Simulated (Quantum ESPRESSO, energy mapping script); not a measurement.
# Spin model of NiI2 from collinear orders, part 2 of 2

How strongly do the moments of NiI2 couple under PBE+U (9 eV), QE, GBRV? The plan is to run several orders and fit a Heisenberg model.

PBE with U = 9 eV on Ni d, ortho-atomic projectors; plane waves, U on orthogonalised atomic orbitals unless named otherwise, collinear spin, no spin–orbit coupling.

So far. Step 3 (Order 2: compensated +−, cell A of 6 atoms): The run ends antiferromagnetic, 3.79 meV a magnetic atom above the parallel order of its cell. Step 4 (Parallel start in cell B (9 atoms)): The run ends ferromagnetic. For each magnetic atom its energy differs from the parallel run of the first cell by -0.84 meV, an error that one common reference would have brought in.

The database entry behind the starting cell differs from later determinations by our own check (an axis about 0.9 % short against later determinations), so it need not match the best structure at ambient conditions.

## (5) Order 4: uncompensated ++−, cell B of 9 atoms

Level of this step: PBE with U = 9 eV on Ni d, ortho-atomic projectors, GBRV potentials (Quantum ESPRESSO).

This order reverses 4 of the 6 neighbours at 3.89 Å, 0 of the 6 neighbours at 6.74 Å and 2.67 of the 6 neighbours at 6.92 Å, counted for an average magnetic atom.

File pw.in:

```
&control
  calculation = 'scf'
  prefix = 'pw'
  outdir = './tmp/'
  pseudo_dir = './pseudo/'
  verbosity = 'low'
/
&system
  ibrav = 0
  nat = 9
  ntyp = 3
  ecutwfc = 45
  ecutrho = 360
  nbnd = 66
  occupations = 'smearing'
  smearing = 'fd'
  degauss = 0.00367493
  nspin = 2
  starting_magnetization(1) = 0.1111
  starting_magnetization(2) = -0.1111
/
&electrons
  conv_thr = 2.2e-08
  electron_maxstep = 120
  mixing_beta = 0.3
  mixing_mode = 'plain'
/
ATOMIC_SPECIES
  Ni1 58.6934 Ni.upf
  Ni2 58.6934 Ni.upf
  I 126.9045 I.upf
CELL_PARAMETERS angstrom
  -5.83800000 -3.37057087 0.00000000
  -5.83800000 3.37057087 0.00000000
  -1.94600000 -1.12352362 -6.54466667
ATOMIC_POSITIONS crystal
  Ni1 0.66666667 0.66666667 0.00000000
  Ni1 0.33333333 0.33333333 0.00000000
  Ni2 0.00000000 0.00000000 0.00000000
  I 0.91666667 0.66666667 0.25000000
  I 0.58333333 0.33333333 0.25000000
  I 0.25000000 0.00000000 0.25000000
  I 0.41666667 0.66666667 0.75000000
  I 0.08333333 0.33333333 0.75000000
  I 0.75000000 0.00000000 0.75000000
K_POINTS automatic
  4 4 4 0 0 0
HUBBARD {ortho-atomic}
U Ni1-3d 9
U Ni2-3d 9
```

Launch:

```
$ OMP_NUM_THREADS=1 mpirun -n 8 pw.x -nk 8 -in pw.in > pw.out
```

The log of the run:

```text
[banner, memory and clock lines left out]
Program PWSCF v.7.5 starts
[...]
unit-cell volume          =    1738.1277 (a.u.)^3
     number of atoms/cell      =            9
[...]
number of electrons       =        96.00
     number of Kohn-Sham states=           66
     kinetic-energy cutoff     =      45.0000  Ry
     charge density cutoff     =     360.0000  Ry
[...]
The total energy is F=E-TS. E is the sum of the following terms:
     one-electron contribution =   -1128.45291411 Ry
     hartree contribution      =     596.92660823 Ry
     xc contribution           =    -397.14414002 Ry
     ewald contribution        =    -494.94019843 Ry
     Hubbard energy            =       0.29034432 Ry
     total magnetization       =     2.00 Bohr mag/cell
     absolute magnetization    =     5.78 Bohr mag/cell
     convergence has been achieved in  21 iterations
[key lines of the parts left out:]
!    total energy              =   -1423.32030002 Ry
the Fermi energy is     7.2280 ev
```

Run time: 2.7 min. Hardware: 8 MPI ranks of Arm Neoverse V2, shared host; peak memory 2.8 GiB.

The run ends ferrimagnetic, 0.72 meV a magnetic atom below the parallel order of its cell.

## (6) Parallel start in cell C (6 atoms)

The parallel order again, as the reference for this cell.

File pw.in:

```
&control
  calculation = 'scf'
  prefix = 'pw'
  outdir = './tmp/'
  pseudo_dir = './pseudo/'
  verbosity = 'low'
/
&system
  ibrav = 0
  nat = 6
  ntyp = 2
  ecutwfc = 45
  ecutrho = 360
  nbnd = 47
  occupations = 'smearing'
  smearing = 'fd'
  degauss = 0.00367493
  nspin = 2
  starting_magnetization(1) = 0.1111
/
&electrons
  conv_thr = 1.5e-08
  electron_maxstep = 120
  mixing_beta = 0.3
  mixing_mode = 'plain'
/
ATOMIC_SPECIES
  Ni 58.6934 Ni.upf
  I 126.9045 I.upf
CELL_PARAMETERS angstrom
  1.94600000 -3.37057087 0.00000000
  3.89200000 0.00000000 0.00000000
  1.94600000 -1.12352362 13.08933333
ATOMIC_POSITIONS crystal
  Ni 0.00000000 0.00000000 0.00000000
  Ni 0.50000000 0.50000000 0.50000000
  I 0.87500000 0.87500000 0.37500000
  I 0.37500000 0.37500000 0.87500000
  I 0.62500000 0.62500000 0.12500000
  I 0.12500000 0.12500000 0.62500000
K_POINTS automatic
  6 6 6 0 0 0
HUBBARD {ortho-atomic}
U Ni-3d 9
```

The log of the run:

```text
[banner, memory and clock lines left out]
Program PWSCF v.7.5 starts
[...]
unit-cell volume          =    1158.7518 (a.u.)^3
     number of atoms/cell      =            6
[...]
number of electrons       =        64.00
     number of Kohn-Sham states=           47
     kinetic-energy cutoff     =      45.0000  Ry
     charge density cutoff     =     360.0000  Ry
[...]
The total energy is F=E-TS. E is the sum of the following terms:
     one-electron contribution =    -752.28774907 Ry
     hartree contribution      =     397.94041739 Ry
     xc contribution           =    -264.76521544 Ry
     ewald contribution        =    -329.96013245 Ry
     Hubbard energy            =       0.19295393 Ry
     total magnetization       =     4.00 Bohr mag/cell
     absolute magnetization    =     4.09 Bohr mag/cell
     convergence has been achieved in  21 iterations
[key lines of the parts left out:]
!    total energy              =    -948.87972564 Ry
the Fermi energy is     7.2395 ev
```

Wall time 73 s (8 MPI ranks); peak memory 1.9 GiB.

The run ends ferromagnetic. For each magnetic atom its energy differs from the parallel run of the first cell by 1.67 meV, an error that one common reference would have brought in.

## (7) Compensated +− start in cell C (6 atoms)

This order reverses 0 of the 6 neighbours at 3.89 Å, 0 of the 6 neighbours at 6.74 Å and 6 of the 6 neighbours at 6.92 Å, counted for an average magnetic atom.

Edit pw.in of step 6 so:

```diff
@@ -10,6 +10,6 @@
   nat = 6
-  ntyp = 2
+  ntyp = 3
   ecutwfc = 45
   ecutrho = 360
-  nbnd = 47
+  nbnd = 45
   occupations = 'smearing'
@@ -19,2 +19,3 @@
   starting_magnetization(1) = 0.1111
+  starting_magnetization(2) = -0.1111
 /
@@ -27,3 +28,4 @@
 ATOMIC_SPECIES
-  Ni 58.6934 Ni.upf
+  Ni1 58.6934 Ni.upf
+  Ni2 58.6934 Ni.upf
   I 126.9045 I.upf
@@ -34,4 +36,4 @@
 ATOMIC_POSITIONS crystal
-  Ni 0.00000000 0.00000000 0.00000000
-  Ni 0.50000000 0.50000000 0.50000000
+  Ni1 0.00000000 0.00000000 0.00000000
+  Ni2 0.50000000 0.50000000 0.50000000
   I 0.87500000 0.87500000 0.37500000
@@ -43,2 +45,3 @@
 HUBBARD {ortho-atomic}
-U Ni-3d 9
+U Ni1-3d 9
+U Ni2-3d 9
```

The log of the run:

```text
[banner, memory and clock lines left out]
Program PWSCF v.7.5 starts
[...]
unit-cell volume          =    1158.7518 (a.u.)^3
     number of atoms/cell      =            6
[...]
number of electrons       =        64.00
     number of Kohn-Sham states=           45
     kinetic-energy cutoff     =      45.0000  Ry
     charge density cutoff     =     360.0000  Ry
[...]
The total energy is F=E-TS. E is the sum of the following terms:
     one-electron contribution =    -752.33803990 Ry
     hartree contribution      =     397.98851686 Ry
     xc contribution           =    -264.76572344 Ry
     ewald contribution        =    -329.96013245 Ry
     Hubbard energy            =       0.19503125 Ry
     total magnetization       =     0.00 Bohr mag/cell
     absolute magnetization    =     4.05 Bohr mag/cell
     convergence has been achieved in  22 iterations
[key lines of the parts left out:]
!    total energy              =    -948.88034768 Ry
the Fermi energy is     7.2560 ev
```

Wall time 77 s (8 MPI ranks); peak memory 1.9 GiB.

The run ends antiferromagnetic, 4.23 meV a magnetic atom below the parallel order of its cell.

## (8) Order 7: parallel, cell D of 6 atoms

A new cell needs its own zero of energy.

This run holds the same structure in another cell (b 3.892 → 6.741 Å, c 13.281 → 6.920 Å, α 81.6 → 99.3°, β 81.6 → 106.3°, γ 60.0 → 90.0°).

File pw.in:

```
&control
  calculation = 'scf'
  prefix = 'pw'
  outdir = './tmp/'
  pseudo_dir = './pseudo/'
  verbosity = 'low'
/
&system
  ibrav = 0
  nat = 6
  ntyp = 2
  ecutwfc = 45
  ecutrho = 360
  nbnd = 47
  occupations = 'smearing'
  smearing = 'fd'
  degauss = 0.00367493
  nspin = 2
  starting_magnetization(1) = 0.1111
/
&electrons
  conv_thr = 1.5e-08
  electron_maxstep = 120
  mixing_beta = 0.3
  mixing_mode = 'plain'
/
ATOMIC_SPECIES
  Ni 58.6934 Ni.upf
  I 126.9045 I.upf
CELL_PARAMETERS angstrom
  -3.89200000 0.00000000 0.00000000
  0.00000000 6.74114174 0.00000000
  1.94600000 -1.12352362 -6.54466667
ATOMIC_POSITIONS crystal
  Ni 0.00000000 0.00000000 0.00000000
  Ni 0.50000000 0.50000000 0.00000000
  I 0.62500000 0.87500000 0.25000000
  I 0.12500000 0.37500000 0.25000000
  I 0.87500000 0.62500000 0.75000000
  I 0.37500000 0.12500000 0.75000000
K_POINTS automatic
  6 3 6 0 0 0
HUBBARD {ortho-atomic}
U Ni-3d 9
```

The log of the run:

```text
[banner, memory and clock lines left out]
Program PWSCF v.7.5 starts
[...]
unit-cell volume          =    1158.7518 (a.u.)^3
     number of atoms/cell      =            6
[...]
number of electrons       =        64.00
     number of Kohn-Sham states=           47
     kinetic-energy cutoff     =      45.0000  Ry
     charge density cutoff     =     360.0000  Ry
[...]
The total energy is F=E-TS. E is the sum of the following terms:
     one-electron contribution =    -752.29004032 Ry
     hartree contribution      =     397.94203699 Ry
     xc contribution           =    -264.76477798 Ry
     ewald contribution        =    -329.96013228 Ry
     Hubbard energy            =       0.19297684 Ry
     total magnetization       =     4.00 Bohr mag/cell
     absolute magnetization    =     4.09 Bohr mag/cell
     convergence has been achieved in  21 iterations
[key lines of the parts left out:]
!    total energy              =    -948.87993676 Ry
the Fermi energy is     7.2225 ev
```

Elapsed: 88 s, on 8 MPI ranks; peak memory 1.6 GiB; 12 min of CPU time.

The run ends ferromagnetic. For each magnetic atom its energy differs from the parallel run of the first cell by 0.23 meV, an error that one common reference would have brought in.

## (9) Run 8 (compensated +−; cell D, 6 atoms)

This order reverses 4 of the 6 neighbours at 3.89 Å, 4 of the 6 neighbours at 6.74 Å and 2 of the 6 neighbours at 6.92 Å, counted for an average magnetic atom.

Edit pw.in of step 8 so:

```diff
@@ -10,6 +10,6 @@
   nat = 6
-  ntyp = 2
+  ntyp = 3
   ecutwfc = 45
   ecutrho = 360
-  nbnd = 47
+  nbnd = 45
   occupations = 'smearing'
@@ -19,2 +19,3 @@
   starting_magnetization(1) = 0.1111
+  starting_magnetization(2) = -0.1111
 /
@@ -27,3 +28,4 @@
 ATOMIC_SPECIES
-  Ni 58.6934 Ni.upf
+  Ni1 58.6934 Ni.upf
+  Ni2 58.6934 Ni.upf
   I 126.9045 I.upf
@@ -34,4 +36,4 @@
 ATOMIC_POSITIONS crystal
-  Ni 0.00000000 0.00000000 0.00000000
-  Ni 0.50000000 0.50000000 0.00000000
+  Ni1 0.00000000 0.00000000 0.00000000
+  Ni2 0.50000000 0.50000000 0.00000000
   I 0.62500000 0.87500000 0.25000000
@@ -43,2 +45,3 @@
 HUBBARD {ortho-atomic}
-U Ni-3d 9
+U Ni1-3d 9
+U Ni2-3d 9
```

The log of the run:

```text
[banner, memory and clock lines left out]
Program PWSCF v.7.5 starts
[...]
unit-cell volume          =    1158.7518 (a.u.)^3
     number of atoms/cell      =            6
[...]
number of electrons       =        64.00
     number of Kohn-Sham states=           45
     kinetic-energy cutoff     =      45.0000  Ry
     charge density cutoff     =     360.0000  Ry
[...]
The total energy is F=E-TS. E is the sum of the following terms:
     one-electron contribution =    -752.28462602 Ry
     hartree contribution      =     397.93503783 Ry
     xc contribution           =    -264.76298915 Ry
     ewald contribution        =    -329.96013228 Ry
     Hubbard energy            =       0.19290553 Ry
     total magnetization       =     0.00 Bohr mag/cell
     absolute magnetization    =     3.85 Bohr mag/cell
     convergence has been achieved in  28 iterations
[key lines of the parts left out:]
!    total energy              =    -948.87980409 Ry
the Fermi energy is     7.2076 ev
```

Elapsed: 1.8 min, on 8 MPI ranks; peak memory 1.9 GiB; 15 min of CPU time.

The run ends antiferromagnetic, 0.90 meV a magnetic atom above the parallel order of its cell.

## (10) Run 9 (parallel; cell E, 9 atoms)

A new cell needs its own zero of energy.

File pw.in:

```
&control
  calculation = 'scf'
  prefix = 'pw'
  outdir = './tmp/'
  pseudo_dir = './pseudo/'
  verbosity = 'low'
/
&system
  ibrav = 0
  nat = 9
  ntyp = 2
  ecutwfc = 45
  ecutrho = 360
  nbnd = 68
  occupations = 'smearing'
  smearing = 'fd'
  degauss = 0.00367493
  nspin = 2
  starting_magnetization(1) = 0.1111
/
&electrons
  conv_thr = 2.2e-08
  electron_maxstep = 120
  mixing_beta = 0.3
  mixing_mode = 'plain'
/
ATOMIC_SPECIES
  Ni 58.6934 Ni.upf
  I 126.9045 I.upf
CELL_PARAMETERS angstrom
  1.94600000 -3.37057087 0.00000000
  -3.89200000 0.00000000 0.00000000
  0.00000000 0.00000000 -19.63400000
ATOMIC_POSITIONS crystal
  Ni 0.66666667 0.33333333 0.66666667
  Ni 0.33333333 0.66666667 0.33333333
  Ni 0.00000000 0.00000000 0.00000000
  I 0.66666667 0.33333333 0.41666667
  I 0.33333333 0.66666667 0.08333333
  I 0.00000000 0.00000000 0.75000000
  I 0.66666667 0.33333333 0.91666667
  I 0.33333333 0.66666667 0.58333333
  I 0.00000000 0.00000000 0.25000000
K_POINTS automatic
  6 6 2 0 0 0
HUBBARD {ortho-atomic}
U Ni-3d 9
```

The log of the run:

```text
[banner, memory and clock lines left out]
Program PWSCF v.7.5 starts
[...]
unit-cell volume          =    1738.1277 (a.u.)^3
     number of atoms/cell      =            9
[...]
number of electrons       =        96.00
     number of Kohn-Sham states=           68
     kinetic-energy cutoff     =      45.0000  Ry
     charge density cutoff     =     360.0000  Ry
[...]
The total energy is F=E-TS. E is the sum of the following terms:
     one-electron contribution =   -1128.43408611 Ry
     hartree contribution      =     596.91330303 Ry
     xc contribution           =    -397.14807122 Ry
     ewald contribution        =    -494.94019860 Ry
     Hubbard energy            =       0.28946295 Ry
     total magnetization       =     6.00 Bohr mag/cell
     absolute magnetization    =     6.13 Bohr mag/cell
     convergence has been achieved in  21 iterations
[key lines of the parts left out:]
!    total energy              =   -1423.31958994 Ry
the Fermi energy is     7.2409 ev
```

It took 1.7 min on 8 MPI ranks; peak memory 2.5 GiB; 14 min of CPU time.

The run ends ferromagnetic. For each magnetic atom its energy differs from the parallel run of the first cell by 1.66 meV, an error that one common reference would have brought in.

## (11) Order 10: uncompensated ++−, cell E of 9 atoms

This order reverses 0 of the 6 neighbours at 3.89 Å, 0 of the 6 neighbours at 6.74 Å and 4 of the 6 neighbours at 6.92 Å, counted for an average magnetic atom.

Edit pw.in of step 10 so:

```diff
@@ -10,6 +10,6 @@
   nat = 9
-  ntyp = 2
+  ntyp = 3
   ecutwfc = 45
   ecutrho = 360
-  nbnd = 68
+  nbnd = 66
   occupations = 'smearing'
@@ -19,2 +19,3 @@
   starting_magnetization(1) = 0.1111
+  starting_magnetization(2) = -0.1111
 /
@@ -27,3 +28,4 @@
 ATOMIC_SPECIES
-  Ni 58.6934 Ni.upf
+  Ni1 58.6934 Ni.upf
+  Ni2 58.6934 Ni.upf
   I 126.9045 I.upf
@@ -34,5 +36,5 @@
 ATOMIC_POSITIONS crystal
-  Ni 0.66666667 0.33333333 0.66666667
-  Ni 0.33333333 0.66666667 0.33333333
-  Ni 0.00000000 0.00000000 0.00000000
+  Ni1 0.66666667 0.33333333 0.66666667
+  Ni1 0.33333333 0.66666667 0.33333333
+  Ni2 0.00000000 0.00000000 0.00000000
   I 0.66666667 0.33333333 0.41666667
@@ -46,2 +48,3 @@
 HUBBARD {ortho-atomic}
-U Ni-3d 9
+U Ni1-3d 9
+U Ni2-3d 9
```

The log of the run:

```text
[banner, memory and clock lines left out]
Program PWSCF v.7.5 starts
[...]
unit-cell volume          =    1738.1277 (a.u.)^3
     number of atoms/cell      =            9
[...]
number of electrons       =        96.00
     number of Kohn-Sham states=           66
     kinetic-energy cutoff     =      45.0000  Ry
     charge density cutoff     =     360.0000  Ry
[...]
The total energy is F=E-TS. E is the sum of the following terms:
     one-electron contribution =   -1128.48106687 Ry
     hartree contribution      =     596.95778886 Ry
     xc contribution           =    -397.14826038 Ry
     ewald contribution        =    -494.94019860 Ry
     Hubbard energy            =       0.29152076 Ry
     total magnetization       =     2.00 Bohr mag/cell
     absolute magnetization    =     6.09 Bohr mag/cell
     convergence has been achieved in  25 iterations
[key lines of the parts left out:]
!    total energy              =   -1423.32021624 Ry
the Fermi energy is     7.2485 ev
```

Elapsed: 2 min, on 8 MPI ranks; peak memory 2.5 GiB; 16 min of CPU time.

The run ends ferrimagnetic, 2.84 meV a magnetic atom below the parallel order of its cell.

## (12) Mapping onto a Heisenberg model

Each energy difference is a sum of couplings weighted by the pairs that the order reverses. A few near shells are fitted to the differences by least squares. Energies are those extrapolated to zero occupation width, not the free energies F.

Energies from the parallel order of the same cell:

| order | atoms | energy (meV a magnetic atom) | moments (μB) | moments kept as typed | opposed neighbours at 3.89, 6.74, 6.92 Å |
| --- | --- | --- | --- | --- | --- |
| parallel in cell A | 6 | 0.00 | 1.72 | yes | 0, 0, 0 |
| compensated +− in cell A | 6 | 3.79 | 1.72 | yes | 4, 4, 4 |
| parallel in cell B | 9 | 0.00 | 1.72 | yes | 0, 0, 0 |
| uncompensated ++− in cell B | 9 | -0.72 | 1.72 | yes | 4, 0, 2.67 |
| parallel in cell C | 6 | 0.00 | 1.72 | yes | 0, 0, 0 |
| compensated +− in cell C | 6 | -4.23 | 1.71 | yes | 0, 0, 6 |
| parallel in cell D | 6 | 0.00 | 1.72 | yes | 0, 0, 0 |
| compensated +− in cell D | 6 | 0.90 | 1.72 | yes | 4, 4, 2 |
| parallel in cell E | 9 | 0.00 | 1.72 | yes | 0, 0, 0 |
| uncompensated ++− in cell E | 9 | -2.84 | 1.71 | yes | 0, 0, 4 |

The Heisenberg fit (each pair counts twice, positive J is ferromagnetic):

| pair | distance (Å) | neighbours | J (meV) |
| --- | --- | --- | --- |
| Ni–Ni | 3.89 | 6 | 0.146 |
| Ni–Ni | 6.74 | 6 | 0.413 |
| Ni–Ni | 6.92 | 6 | -0.0844 |
| Ni–Ni | 7.94 | 6 | -0.269 |

These orders cannot tell some unfitted shells from fitted ones: the value at 3.89 Å holds J(3.89) + J(7.78), the value at 6.74 Å holds J(6.74) − J(7.78) and the value at 6.92 Å holds J(6.92) + 2 J(8.84); other unfitted shells add to the values wholly or in part. No temperature is drawn.

The script's first fit left out a shell that the energies need; these couplings were computed anew from the same energies.

Limits of this fit: the parallel runs differ by 2.5 meV between cells, so mesh or basis is not converged.

## (13) Comparison

The first set of orders, under PBE+U (6 eV), QE, GBRV, took 2.2 h of CPU time summed over its finished orders (seed run apart), these 2.5 h.

| quantity | this set | first set |
| --- | --- | --- |
| J at 3.89 Å, meV | 0.146 | 0.142 |
| J at 6.74 Å, meV | 0.413 | 1.01 |
| J at 6.92 Å, meV | -0.0844 | -0.240 |
| J at 7.94 Å, meV | -0.269 | -0.684 |

The coupling that led in the first set goes from 1.01 to 0.413 meV.

## (14) Summary of results

- lowest order tried: compensated +− in cell C
- largest fitted value (a combination of shells), Ni–Ni at 6.74 Å: 0.413 meV

Of the orders tried, NiI2 prefers the order “compensated +− in cell C” under PBE+U (9 eV), QE, GBRV, with 0 of 6 neighbours at 3.89 Å, 0 of 6 neighbours at 6.74 Å and 6 of 6 neighbours at 6.92 Å opposed. The coupling at 6.74 Å is 0.41 times that of the first set, at 1.1 times the CPU time. The largest fitted value is 0.41 meV, at 6.74 Å. It is a combination of shells that these orders cannot split, so neither its size nor its sign can be laid on that pair alone. The orders also reverse pairs at 7.78 and 8.84 Å, which are not fitted, so the fitted values hold their part too. The 5 differences hold only 4 independent equations for a pair model, so the fit of 4 couplings has none to spare and its small miss tests the pair form alone. In the fitted orders moments change by up to 0.33 % against the parallel run of the same cell, so their size stays put. With a near shell that the orders cannot separate, no temperature is given. The fit is in doubt: the parallel runs differ by 2.5 meV between cells, so mesh or basis is not converged. The couplings are then rough, the small ones most of all.

[Logs and program files are shortened in this print: banners, set-up blocks, solver, clock and traceback lines can be left out without a mark of their own.]

[Logs are printed without paths, hosts, clocks, repeated set-up lines and the standing remarks that a program may print on its own settings, such as how far it seeks lower states.]

[Hosts, paths, dates, database ids (printed as entryN), source tags and the programs' standing remarks are cut or masked in the printed files.]

[Where a cell is said to come from a database of computed structures, the database is the Materials Project.]
